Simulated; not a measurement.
# GaN (F-43m): the host for defect calculations, part 2 of 2

Aim: the runs on the perfect crystal GaN (F-43m) that a defect calculation needs first.

Plane-wave PAW DFT, r2SCAN; relaxation of the host's cell and atoms; PAW set soft_1 (the session's first sound run).

So far. Step 3 (Dielectric tensors of the host): The electronic dielectric tensor is isotropic, 6.00. The static dielectric tensor is isotropic, 10.56.

## Step 5: Defect free supercell at the zone centre

Level of this step: plane-wave PAW DFT, r2SCAN; single point of the defect-free host, a test of the k-point sampling; PAW set soft_1.

The supercell is run at the zone centre, to see how far that sampling misses the dense mesh.

System of this step: GaN (F-43m). The cell holds 54 atoms: 27 Ga and 27 N. Cell: a = 9.542 Å, b = 9.542 Å, c = 9.542 Å, α = 60.0°, β = 60.0°, γ = 60.0°.

pristine.sampling_gamma/input.yaml

```yaml
crystal:
  lattice:
    - [0.0, 6.7472908487, 6.7472908487]
    - [6.7472908487, 0.0, 6.7472908487]
    - [6.7472908487, 6.7472908487, 0.0]
  atoms:
    - { symbol: Ga, position: [0.0, 0.0, 0.0] }
    - { symbol: "N", position: [0.0833333333, 0.0833333333, 0.0833333333] }
    - { symbol: Ga, position: [0.0, 0.0, 0.3333333333] }
    - { symbol: "N", position: [0.0833333333, 0.0833333333, 0.4166666667] }
    - { symbol: Ga, position: [0.0, 0.0, 0.6666666667] }
    - { symbol: "N", position: [0.0833333333, 0.0833333333, 0.75] }
    - { symbol: Ga, position: [0.0, 0.3333333333, 0.0] }
    - { symbol: "N", position: [0.0833333333, 0.4166666667, 0.0833333333] }
    - { symbol: Ga, position: [0.0, 0.3333333333, 0.3333333333] }
    - { symbol: "N", position: [0.0833333333, 0.4166666667, 0.4166666667] }
    - { symbol: Ga, position: [0.0, 0.3333333333, 0.6666666667] }
    - { symbol: "N", position: [0.0833333333, 0.4166666667, 0.75] }
    - { symbol: Ga, position: [0.0, 0.6666666667, 0.0] }
    - { symbol: "N", position: [0.0833333333, 0.75, 0.0833333333] }
    - { symbol: Ga, position: [0.0, 0.6666666667, 0.3333333333] }
    - { symbol: "N", position: [0.0833333333, 0.75, 0.4166666667] }
    - { symbol: Ga, position: [0.0, 0.6666666667, 0.6666666667] }
    - { symbol: "N", position: [0.0833333333, 0.75, 0.75] }
    - { symbol: Ga, position: [0.3333333333, 0.0, 0.0] }
    - { symbol: "N", position: [0.4166666667, 0.0833333333, 0.0833333333] }
    - { symbol: Ga, position: [0.3333333333, 0.0, 0.3333333333] }
    - { symbol: "N", position: [0.4166666667, 0.0833333333, 0.4166666667] }
    - { symbol: Ga, position: [0.3333333333, 0.0, 0.6666666667] }
    - { symbol: "N", position: [0.4166666667, 0.0833333333, 0.75] }
    - { symbol: Ga, position: [0.3333333333, 0.3333333333, 0.0] }
    - { symbol: "N", position: [0.4166666667, 0.4166666667, 0.0833333333] }
    - { symbol: Ga, position: [0.3333333333, 0.3333333333, 0.3333333333] }
    - { symbol: "N", position: [0.4166666667, 0.4166666667, 0.4166666667] }
    - { symbol: Ga, position: [0.3333333333, 0.3333333333, 0.6666666667] }
    - { symbol: "N", position: [0.4166666667, 0.4166666667, 0.75] }
    - { symbol: Ga, position: [0.3333333333, 0.6666666667, 0.0] }
    - { symbol: "N", position: [0.4166666667, 0.75, 0.0833333333] }
    - { symbol: Ga, position: [0.3333333333, 0.6666666667, 0.3333333333] }
    - { symbol: "N", position: [0.4166666667, 0.75, 0.4166666667] }
    - { symbol: Ga, position: [0.3333333333, 0.6666666667, 0.6666666667] }
    - { symbol: "N", position: [0.4166666667, 0.75, 0.75] }
    - { symbol: Ga, position: [0.6666666667, 0.0, 0.0] }
    - { symbol: "N", position: [0.75, 0.0833333333, 0.0833333333] }
    - { symbol: Ga, position: [0.6666666667, 0.0, 0.3333333333] }
    - { symbol: "N", position: [0.75, 0.0833333333, 0.4166666667] }
    - { symbol: Ga, position: [0.6666666667, 0.0, 0.6666666667] }
    - { symbol: "N", position: [0.75, 0.0833333333, 0.75] }
    - { symbol: Ga, position: [0.6666666667, 0.3333333333, 0.0] }
    - { symbol: "N", position: [0.75, 0.4166666667, 0.0833333333] }
    - { symbol: Ga, position: [0.6666666667, 0.3333333333, 0.3333333333] }
    - { symbol: "N", position: [0.75, 0.4166666667, 0.4166666667] }
    - { symbol: Ga, position: [0.6666666667, 0.3333333333, 0.6666666667] }
    - { symbol: "N", position: [0.75, 0.4166666667, 0.75] }
    - { symbol: Ga, position: [0.6666666667, 0.6666666667, 0.0] }
    - { symbol: "N", position: [0.75, 0.75, 0.0833333333] }
    - { symbol: Ga, position: [0.6666666667, 0.6666666667, 0.3333333333] }
    - { symbol: "N", position: [0.75, 0.75, 0.4166666667] }
    - { symbol: Ga, position: [0.6666666667, 0.6666666667, 0.6666666667] }
    - { symbol: "N", position: [0.75, 0.75, 0.75] }
basis:
  ecutwfc: 500
  xc_grid: 2
hamiltonian:
  xc: r2scan
  pseudopotentials: { kind: paw, paw: { folder: soft_1 } }
kpoints:
  mp_grid: { grid: [1, 1, 1] }
scf:
  occupations: { method: fermi_dirac, width: 0.01 }
  max_iter: 100
  lower_state_search: "off"
checkpoint:
  write: "../pristine.sampling_gamma.run"
  compress: false
  write_wavefunctions: false
  write_every: 100000
```

Started as:

```sh
$ dft run input.yaml --threads 32 --pin off --max-ram 84787MiB --backend cuda --events-out ev --progress --plain --runs-dir out --max-vram 78GiB
```

Numbers of over 12 decimals in the logs are rounded to 6 here.

Output:

```text
[...]
GPU FFT provider: cuFFT
GPU libraries: cuBLAS 13.8.1, cuFFT 12.4.0, cuSOLVER 12.3.2
[...]
Crystal: 54 atoms, lattice volume = 614.353 Å³
Basis set: ecut = 500 eV, 15593 PW (Γ), exchange–correlation on 144×144×144 points (8 copies of the dense FFT grid, shifted against one another)
Bands: 297, of which v1, the nominal top of the filled ones, is band 243 counted from 1 (242 counted from 0)
Symmetry: 648 space group operations
[...]
k-points: 1
[...]
GPU buffer pool allocated for 373248 grid points (all kernels)
[...]
SCF iter   1: F=-112727.109717 eV  HF=-112769.737720 eV  |Δ(HF+E_count)|=         —  Δρ=1.21e-1  dr2=7.51e1  dr2_τ=8.78e0  Hψ=867
[...]
SCF iter   3: F=-112754.321215 eV  HF=-112754.503874 eV  |Δ(HF+E_count)|=    1.15e0  Δρ=1.87e-2  dr2=1.61e0  dr2_τ=1.01e-1  Hψ=342
automatic band count: iteration 3 solves 281 bands in place of 297: the levels show a gap, and the empty bands left out lie too high to hold charge; the band table lists the bands solved (type scf.n_extra_bands for more)
SCF iter   4: F=-112754.480083 eV  HF=-112754.457390 eV  |Δ(HF+E_count)|=   4.65e-2  Δρ=3.60e-3  dr2=4.91e-2  dr2_τ=2.58e-3  Hψ=342
[...]
SCF iter   9: F=-112754.489043 eV  HF=-112754.489043 eV  |Δ(HF+E_count)|=   1.21e-6  Δρ=3.75e-6  dr2=5.16e-8  dr2_τ=1.25e-9  Hψ=775
SCF 1 converged in 9 iterations: F = -112754.489043 eV  dr2 = 5.16e-8
[...]
SCF converged after 9 iterations
Free energy (F): -112754.489043 eV
[...]
Internal energy: -112754.489043 eV  (E = F + TS)
E sigma→0 (E₀):  -112754.489043 eV
Fermi energy:    10.656260 eV
[...]
```

Elapsed: 1.3 s, on 1 × NVIDIA GB200 with 32 threads of Arm Neoverse V2, shared host; peak memory 1.2 GiB.

## Step 6: Defect free supercell at the quarter point

The supercell is run at one point off the zone centre, to see how far that sampling misses the dense mesh.

pristine.sampling_quarter/input.yaml, as its differences from pristine.sampling_gamma/input.yaml of step 5:

```diff
@@ -67,3 +67,3 @@
 kpoints:
-  mp_grid: { grid: [1, 1, 1] }
+  mp_grid: { grid: [1, 1, 1], shift: [0.25, 0.25, 0.25] }
 scf:
@@ -73,3 +73,3 @@
 checkpoint:
-  write: "../pristine.sampling_gamma.run"
+  write: "../pristine.sampling_quarter.run"
   compress: false
```

Output:

```text
[...]
GPU FFT provider: cuFFT
GPU libraries: cuBLAS 13.8.1, cuFFT 12.4.0, cuSOLVER 12.3.2
[...]
Crystal: 54 atoms, lattice volume = 614.353 Å³
Basis set: ecut = 500 eV, 15593 PW (Γ), exchange–correlation on 144×144×144 points (8 copies of the dense FFT grid, shifted against one another)
Bands: 297, of which v1, the nominal top of the filled ones, is band 243 counted from 1 (242 counted from 0)
Symmetry: 162 space group operations
k-points: 1
[...]
GPU buffer pool allocated for 373248 grid points (all kernels)
[...]
SCF iter   1: F=-112733.044734 eV  HF=-112772.471901 eV  |Δ(HF+E_count)|=         —  Δρ=1.18e-1  dr2=7.03e1  dr2_τ=8.19e0  Hψ=936
[...]
SCF iter   9: F=-112758.556231 eV  HF=-112758.556231 eV  |Δ(HF+E_count)|=   1.26e-6  Δρ=4.00e-6  dr2=6.50e-8  dr2_τ=1.48e-9  Hψ=814
SCF 1 converged in 9 iterations: F = -112758.556231 eV  dr2 = 6.50e-8
[...]
SCF converged after 9 iterations
Free energy (F): -112758.556231 eV
[...]
Internal energy: -112758.556231 eV  (E = F + TS)
E sigma→0 (E₀):  -112758.556231 eV
Fermi energy:    10.877720 eV
[...]
```

Run time: 1.2 s. Hardware: 1 × NVIDIA GB200 with 32 threads; peak memory 1.4 GiB; 2.7 s of CPU time.

## Step 7: What came out

| Item | Value |
| --- | --- |
| primitive cell vectors, lengths | 3.181, 3.181, 3.181 Å |
| electronic dielectric constant | 6.00 |
| static dielectric constant | 10.56 |
| gap on the k-mesh of the response run (PBEsol) | 1.70 eV |
| energy an atom at the zone centre alone less that on the dense mesh | 0.142 eV |
| energy an atom at one point at (¼, ¼, ¼) less that on the dense mesh | 0.067 eV |

What this shows: The k-mesh can miss the band edges, so this gap is an upper bound at this level. All at zero temperature.

[Logs are printed without paths, hosts, clocks, repeated set-up lines and the standing remarks that a program may print on its own settings, such as how far it seeks lower states.]

[Hosts, paths, dates, database ids (printed as entryN), source tags and the programs' standing remarks are cut or masked in the printed files.]

[Runs of the host that timed out are not shown.]

[For some hosts the program warned that the k-mesh of the response run may be too coarse for force constants and the static dielectric constant; such warnings are not always shown.]

[The program warned that the k-mesh of a response run behind this text may be too coarse: force constants, and the static dielectric constant and all else formed from them, are not shown converged.]
